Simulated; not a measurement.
## ZrB2 (P6/mmm): free strain along b against strain, fitted and tested on a withheld row

System: ZrB2 (P6/mmm), 2 B and 1 Zr in the cell. From the study “ZrB2 (P6/mmm): modes against uniaxial strain along c”.

Method: DFT PBEsol, scalar-relativistic, plane waves, PAW; PAW set soft_1. Settings shared by all rows: cutoff 420 eV, 15×15×12 k-mesh. The PAW files were made for PBE; the program adapts parts of them to the functional of the run, but their partial waves stay those of PBE, an approximation that was not tested in this session. Only the zone centre was solved, so an instability at another wavevector cannot show here.

Stress is positive in compression; energies are extrapolated to zero smearing, and E0 is that at rest; the edges not held and the atoms are relaxed in each cell; all runs use 15×15×12 k points and Methfessel-Paxton smearing of 0.2 eV.

The table, with one value held back:

| strain (%) | free strain along b (%) |
| --- | --- |
| -4 | ? |
| -3 | 0.648 |
| -2 | 0.419 |
| -1 | 0.204 |
| 0 | 0.000 |
| 1 | -0.195 |
| 2 | -0.380 |
| 3 | -0.555 |
| 4 | -0.721 |

Q: What free strain along b should the row at strain = -4 % hold? Fit a suitable law to the other rows.

**Law.** A free edge answers a strain in proportion at first, so a cubic holds the ratio and its change. In symbols, y = c0 + c1 x + c2 x² + c3 x³, both in %, with free strain along b in %.

**Fit.** Least squares on 8 rows gives c0 = -8.1169e-4, c1 = -0.19947, c2 = 0.0052468 and c3 = -1.0101e-4.

| strain (%) | computed | fit | computed − fit |
| --- | --- | --- | --- |
| -3 | 0.648 | 0.6475 | 0.0005 |
| -2 | 0.419 | 0.4199 | -0.0009 |
| -1 | 0.204 | 0.2040 | 0.0000 |
| 0 | 0.000 | -0.0008 | 0.0008 |
| 1 | -0.195 | -0.1951 | 0.0001 |
| 2 | -0.380 | -0.3796 | -0.0004 |
| 3 | -0.555 | -0.5547 | -0.0003 |
| 4 | -0.721 | -0.7212 | 0.0002 |

At zero strain the ratio is −c1 = 0.199, the Poisson ratio for this pair of directions.

**Prediction.** At strain = -4 % the law predicts 0.8875 %. The computed value is 0.888 %, within one unit of its last digit of the prediction. The row lies beyond the fitted rows, so this is an extrapolation. The miss is of the size of the rounding of the printed values.

Wall times in the study that this comes from, which may hold more runs than are used here (PBEsol, ZrB2, 3 atoms, k-mesh 15×15×12, cutoff 420 eV), all on 4 threads of AMD EPYC 9R14 (Zen 4), shared host:

| run | runs | wall time |
| --- | --- | --- |
| cell relaxation | 10 | 2.2 to 6.6 s each |
| DFPT phonons | 9 | 11 to 13 s each |

[Hosts, paths, dates, database ids (printed as entryN), source tags and the programs' standing remarks are cut or masked in the printed files.]
